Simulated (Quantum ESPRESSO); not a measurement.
# MgO (Periclase): interpolated phonons against the q mesh

How many wavevectors do the phonons of MgO (Periclase) need?

Program: Quantum ESPRESSO 7.5. Level of theory: DFT LDA, scalar-relativistic, plane waves, PseudoDojo norm-conserving pseudopotentials. Results are calculated unless marked as measured.

**Measured values to reproduce.**

“Study on Pyrolysis Characteristics of Phosphate Tailings under H2O Atmosphere” (2024, pmc:11084758) reports for MgO, rocksalt, by powder XRD, Rietveld refinement (phase in multiphase steam-pyrolysed phosphate tailings): lattice constant a 4.21322 ± 5e-05 Å [refined as one phase in multiphase pyrolysed phosphate tailings, not a pure sample].

For MgO, rocksalt (wedged single crystal slab, 295 K), “Infrared Optical Properties of Ferropericlase (Mg1-xFexO): Experiment and Theory” (2007, arxiv:0704.2267) gives, by infrared reflectance, oscillator fit: ε∞ (high-frequency dielectric constant) 2.95 ± 0.1; infrared mode (TO phonon at Gamma (T1u)) 396.5 cm⁻¹.

The database entry behind the starting cell differs from later determinations by our own check (about 0.1 % long), so it need not match the best structure at ambient conditions.

### Step 1. Starting point

Symmetry: Fm-3m, No. 225, cubic system. The conventional cell has a = 4.217 Å, b = 4.217 Å, c = 4.217 Å, α = 90.00°, β = 90.00°, γ = 90.00°. Nearest to Mg lie 6 O at 2.11 Å. Nearest to O lie 6 Mg at 2.11 Å. Farther neighbours and most contacts between anions are not listed.

### Step 2. A probe with smearing

Before anything dear is run, a loose run with smearing shows whether this is a metal and how far the cell is from rest.

probe.in reads:

```
 &control
    calculation='scf',
    prefix='x',
    outdir='./tmp',
    pseudo_dir='./pseudo',
    tprnfor=.true.,
    tstress=.true.,
    verbosity='high',
 /
 &system
    ibrav=2,
    celldm(1)=7.96897507,
    nat=2,
    ntyp=2,
    ecutwfc=84.0,
    occupations='smearing',
    smearing='gaussian',
    degauss=0.01,
 /
 &electrons
    conv_thr=1.0d-07,
    mixing_beta=0.7,
    electron_maxstep=100,
 /
ATOMIC_SPECIES
 Mg     24.3050  Mg.upf
 O      15.9990  O.upf
ATOMIC_POSITIONS crystal
 Mg     0.000000000   0.000000000   0.000000000
 O      0.500000000   0.500000000   0.500000000
K_POINTS automatic
 8 8 8 0 0 0
```

The run is started by

```console
$ OMP_NUM_THREADS=1 mpirun -n 4 pw.x -nk 4 -in probe.in > probe.out
```

Output:

```text
[banners, grids, parts of the stress and lines that vanish by symmetry left out]
Program PWSCF v.7.5
     bravais-lattice index     =            2
     lattice parameter (alat)  =       7.9690  a.u.
[...]
kinetic-energy cutoff     =      84.0000  Ry
     charge density cutoff     =     336.0000  Ry
     scf convergence threshold =      1.0E-07
[...]
Exchange-correlation= SLA  PW   NOGX NOGC
                           (   1   4   0   0   0   0   0)
[...]
48 Sym. Ops., with inversion, found
[...]
(     0          1          0      )
                  (     0          0          1      )
[...]
(  0.0000000  1.0000000  0.0000000 )
                  (  0.0000000  0.0000000  1.0000000 )
[...]
(     1          0         -1      )
                  (     0          0         -1      )
[...]
(  0.0000000 -1.0000000  0.0000000 )
[...]
(     0          1         -1      )
                  (     0          1          0      )
[...]
( -1.0000000  0.0000000  0.0000000 )
                  (  0.0000000  1.0000000  0.0000000 )
[...]
number of k points=    29  Gaussian smearing, width (Ry)=  0.0100
[...]
End of self-consistent calculation
[...]
the Fermi energy is    10.1914 ev
!    total energy              =    -151.83405386 Ry
[...]
convergence has been achieved in   7 iterations
[...]
atom    1 type  1   force =    -0.00000000   -0.00000000   -0.00000000
     atom    2 type  2   force =    -0.00000000   -0.00000000    0.00000000
[...]
Total force =     0.000000     Total SCF correction =     0.000000
[...]
total   stress  (Ry/bohr**3)                   (kbar)     P=      -65.28
[...]
XML data file, charge density, pseudopotentials, collected wavefunctions

   JOB DONE.
```

Run time: 3 s. Hardware: 4 MPI ranks of Arm Neoverse V1, shared host; 12 s of CPU time.

This step gave:

| Item | Value |
| --- | --- |
| volume per atom | 9.374 Å³ |
| pressure | -6.528 GPa |
| gap on the k-mesh | 4.655 eV |

A gap of 4.7 eV opens on this mesh, so the crystal is taken as an insulator; the start stands at -6.5 GPa.

### Step 3. Relaxing the cell and atoms

The relaxation runs at a cutoff a fifth above that of the response, since stress converges more slowly with the basis than frequencies do. Forces and stress are brought to rest with tight thresholds.

relax.in reads:

```
 &control
    calculation='vc-relax',
    prefix='x',
    outdir='./tmp',
    pseudo_dir='./pseudo',
    tprnfor=.true.,
    tstress=.true.,
    forc_conv_thr=2.0d-05,
    etot_conv_thr=1.0d-07,
    nstep=40,
 /
 &system
    ibrav=2,
    celldm(1)=7.96897507,
    nat=2,
    ntyp=2,
    ecutwfc=101,
    occupations='fixed',
    nbnd=10,
 /
 &electrons
    conv_thr=1.0d-11,
    mixing_beta=0.7,
    electron_maxstep=100,
 /
 &ions
 /
 &cell
    press_conv_thr=0.2,
 /
ATOMIC_SPECIES
 Mg     24.3050  Mg.upf
 O      15.9990  O.upf
ATOMIC_POSITIONS crystal
 Mg     0.000000000   0.000000000   0.000000000
 O      0.500000000   0.500000000   0.500000000
K_POINTS automatic
 10 10 10 0 0 0
```

The run is started by

```console
$ OMP_NUM_THREADS=1 mpirun -n 4 pw.x -nk 4 -in relax.in > relax.out
```

Output:

```text
[banners, grids, parts of the stress and lines that vanish by symmetry left out]
[banner, memory and clock lines left out]
Program PWSCF v.7.5

[...]
kinetic-energy cutoff     =     101.0000  Ry
     charge density cutoff     =     404.0000  Ry
     scf convergence threshold =      1.0E-11
[...]
energy convergence thresh.=      1.0E-07
     force convergence thresh. =      2.0E-05
     press convergence thresh. =      2.0E-01
     Exchange-correlation= SLA  PW   NOGX NOGC
                           (   1   4   0   0   0   0   0)
[...]
48 Sym. Ops., with inversion, found
[...]
number of k points=    47
[...]
End of self-consistent calculation
[...]
highest occupied, lowest unoccupied level (ev):     7.6475   12.3031
!    total energy              =    -151.83410224 Ry
[...]
convergence has been achieved in  12 iterations
[...]
atom    1 type  1   force =     0.00000000    0.00000000    0.00000000
     atom    2 type  2   force =     0.00000000    0.00000000    0.00000000
     Total force =     0.000000     Total SCF correction =     0.000000
[...]
total   stress  (Ry/bohr**3)                   (kbar)     P=      -64.33
[...]
number of bfgs steps    =   0
[...]
CELL_PARAMETERS (alat=  7.96897507)
[...]
ATOMIC_POSITIONS (crystal)
Mg               0.0000000000        0.0000000000        0.0000000000
O                0.5000000000        0.5000000000        0.5000000000
[...]
New effective cutoffs (rho, wfc):  411.79  103.23
[...]
End of self-consistent calculation
[...]
highest occupied, lowest unoccupied level (ev):     8.0588   13.0427
!    total energy              =    -151.83520044 Ry
[...]
convergence has been achieved in   7 iterations
[...]
atom    1 type  1   force =     0.00000000    0.00000000   -0.00000000
     atom    2 type  2   force =    -0.00000000   -0.00000000    0.00000000
     Total force =     0.000000     Total SCF correction =     0.000000
[...]
total   stress  (Ry/bohr**3)                   (kbar)     P=      -12.91
[...]
number of bfgs steps    =   1
[...]
CELL_PARAMETERS (alat=  7.96897507)
[...]
ATOMIC_POSITIONS (crystal)
Mg              -0.0000000000       -0.0000000000        0.0000000000
O                0.5000000000        0.5000000000        0.5000000000
[...]
New effective cutoffs (rho, wfc):  414.03  103.79
[...]
End of self-consistent calculation
[...]
highest occupied, lowest unoccupied level (ev):     8.1622   13.2291
!    total energy              =    -151.83524128 Ry
[...]
convergence has been achieved in   7 iterations
[...]
atom    1 type  1   force =    -0.00000000   -0.00000000   -0.00000000
     atom    2 type  2   force =    -0.00000000    0.00000000   -0.00000000
     Total force =     0.000000     Total SCF correction =     0.000000
[...]
total   stress  (Ry/bohr**3)                   (kbar)     P=        0.86
[...]
number of bfgs steps    =   2
[...]
CELL_PARAMETERS (alat=  7.96897507)
[...]
ATOMIC_POSITIONS (crystal)
[...]
New effective cutoffs (rho, wfc):  413.89  103.75
[...]
End of self-consistent calculation
[...]
highest occupied, lowest unoccupied level (ev):     8.1557   13.2174
!    total energy              =    -151.83524146 Ry
[...]
convergence has been achieved in   5 iterations
[...]
atom    1 type  1   force =    -0.00000000   -0.00000000    0.00000000
     atom    2 type  2   force =     0.00000000    0.00000000    0.00000000
     Total force =     0.000000     Total SCF correction =     0.000000
[...]
total   stress  (Ry/bohr**3)                   (kbar)     P=       -0.01
[...]
number of bfgs steps    =   3
[...]
small trust_radius: resetting bfgs history
[...]
CELL_PARAMETERS (alat=  7.96897507)
[...]
ATOMIC_POSITIONS (crystal)
[...]
New effective cutoffs (rho, wfc):  413.89  103.75
[...]
End of self-consistent calculation
[...]
highest occupied, lowest unoccupied level (ev):     8.1558   13.2175
!    total energy              =    -151.83524146 Ry
[...]
convergence has been achieved in   1 iterations
[...]
atom    1 type  1   force =     0.00000000   -0.00000000    0.00000000
     atom    2 type  2   force =    -0.00000000   -0.00000000    0.00000000
     Total force =     0.000000     Total SCF correction =     0.000000
[...]
total   stress  (Ry/bohr**3)                   (kbar)     P=        0.00
[...]
bfgs converged in   5 scf cycles and   4 bfgs steps
[...]
End of BFGS Geometry Optimization
     Final enthalpy           =    -151.8352414572 Ry
     File ./tmp/x.bfgs deleted, as requested
[...]
CELL_PARAMETERS (alat=  7.96897507)
[...]
ATOMIC_POSITIONS (crystal)
Mg              -0.0000000000       -0.0000000000        0.0000000000
O                0.5000000000        0.5000000000        0.5000000000
[...]
Final scf calculation at the relaxed structure.
[...]
kinetic-energy cutoff     =     101.0000  Ry
     charge density cutoff     =     404.0000  Ry
     scf convergence threshold =      1.0E-13
[...]
press convergence thresh. =      2.0E-01
     Exchange-correlation= SLA  PW   NOGX NOGC
                           (   1   4   0   0   0   0   0)
[...]
48 Sym. Ops., with inversion, found
[...]
number of k points=    47
[...]
End of self-consistent calculation
[...]
highest occupied, lowest unoccupied level (ev):     8.1558   13.2175
!    total energy              =    -151.83523855 Ry
[...]
convergence has been achieved in  12 iterations
[...]
atom    1 type  1   force =    -0.00000000   -0.00000000   -0.00000000
     atom    2 type  2   force =     0.00000000   -0.00000000    0.00000000
     Total force =     0.000000     Total SCF correction =     0.000000
[...]
total   stress  (Ry/bohr**3)                   (kbar)     P=       -0.04
[...]
XML data file, charge density, pseudopotentials, collected wavefunctions
```

It took 22 s on 4 MPI ranks; 89 s of CPU time.

The steps of the relaxation:

| step | energy less that of the first step (eV) | largest force (eV/Å) | pressure (GPa) | volume (Å³) |
| --- | --- | --- | --- | --- |
| 1 | 0.0000 | 0.0000 | -6.43 | 18.75 |
| 2 | -0.0149 | 0.0000 | -1.29 | 18.14 |
| 3 | -0.0155 | 0.0000 | 0.09 | 17.99 |
| 4 | -0.0155 | 0.0000 | 0.00 | 18.00 |
| 5 | -0.0155 | 0.0000 | 0.00 | 18.00 |
| 6 | -0.0155 | 0.0000 | 0.00 | 18.00 |

| conventional cell, symmetrised | before | after | change |
| --- | --- | --- | --- |
| a (Å) | 4.217 | 4.160 | -1.3 % |
| b (Å) | 4.217 | 4.160 | -1.3 % |
| c (Å) | 4.217 | 4.160 | -1.3 % |
| volume (Å³/atom) | 9.37 | 9.00 | -4.0 % |

The relaxed structure:

```xyz
2
Lattice="-2.0802 0.0000 2.0802 0.0000 2.0802 2.0802 -2.0802 2.0802 0.0000" Properties=species:S:1:pos:R:3 pbc="T T T"
Mg    0.0000    0.0000    0.0000
O    -2.0802    2.0802    2.0802
```

The last row of the table of steps is pw.x's closing run on a basis chosen anew for the final cell, so its energy can jump.

Read from the output:

```
volume per atom   : 9.001 Å³
pressure          : -0.004 GPa
gap on the k-mesh : 5.062 eV
```

The volume changes by -4.0 % from the cell with which this run began.

### Step 4. Self-consistent run for the response

The response is built on this ground state, so it is converged far tighter than an energy would need. With a gap, occupations are fixed, which also allows the response to an electric field.

scf.in reads:

```
 &control
    calculation='scf',
    prefix='x',
    outdir='./tmp',
    pseudo_dir='./pseudo',
    tprnfor=.true.,
    tstress=.true.,
 /
 &system
    ibrav=2,
    celldm(1)=7.86187509,
    nat=2,
    ntyp=2,
    ecutwfc=84.0,
    occupations='fixed',
    nbnd=10,
 /
 &electrons
    conv_thr=1.0d-12,
    mixing_beta=0.7,
    electron_maxstep=100,
 /
ATOMIC_SPECIES
 Mg     24.3050  Mg.upf
 O      15.9990  O.upf
ATOMIC_POSITIONS crystal
 Mg     0.000000000   0.000000000   0.000000000
 O      0.500000000   0.500000000   0.500000000
K_POINTS automatic
 12 12 12 0 0 0
```

The run is started by

```console
$ OMP_NUM_THREADS=1 mpirun -n 4 pw.x -nk 4 -in scf.in > scf.out
```

Output:

```text
[banners, grids, parts of the stress and lines that vanish by symmetry left out]
[banner, memory and clock lines left out]
Program PWSCF v.7.5

[...]
kinetic-energy cutoff     =      84.0000  Ry
     charge density cutoff     =     336.0000  Ry
     scf convergence threshold =      1.0E-12
[...]
Exchange-correlation= SLA  PW   NOGX NOGC
                           (   1   4   0   0   0   0   0)
[...]
48 Sym. Ops., with inversion, found
[...]
number of k points=    72
[...]
End of self-consistent calculation
[...]
highest occupied, lowest unoccupied level (ev):     8.1559   13.2176
!    total energy              =    -151.83519223 Ry
[...]
convergence has been achieved in  12 iterations
[...]
atom    1 type  1   force =     0.00000000    0.00000000    0.00000000
     atom    2 type  2   force =     0.00000000    0.00000000    0.00000000
     Total force =     0.000000     Total SCF correction =     0.000000
[...]
total   stress  (Ry/bohr**3)                   (kbar)     P=       -0.64
[...]
XML data file, charge density, pseudopotentials, collected wavefunctions
```

Run time: 7.3 s. Hardware: 4 MPI ranks.

This step gave:

- pressure: -0.064 GPa

The cell stands at -0.064 GPa, close enough for phonons.

[end of part 1 of 4]

[Host names and launcher messages were left out of these logs when they were recorded.]

[Logs are printed without paths, hosts, clocks, repeated set-up lines and the standing remarks that a program may print on its own settings, such as how far it seeks lower states.]

[Hosts, paths, dates, database ids (printed as entryN), source tags and the programs' standing remarks are cut or masked in the printed files.]
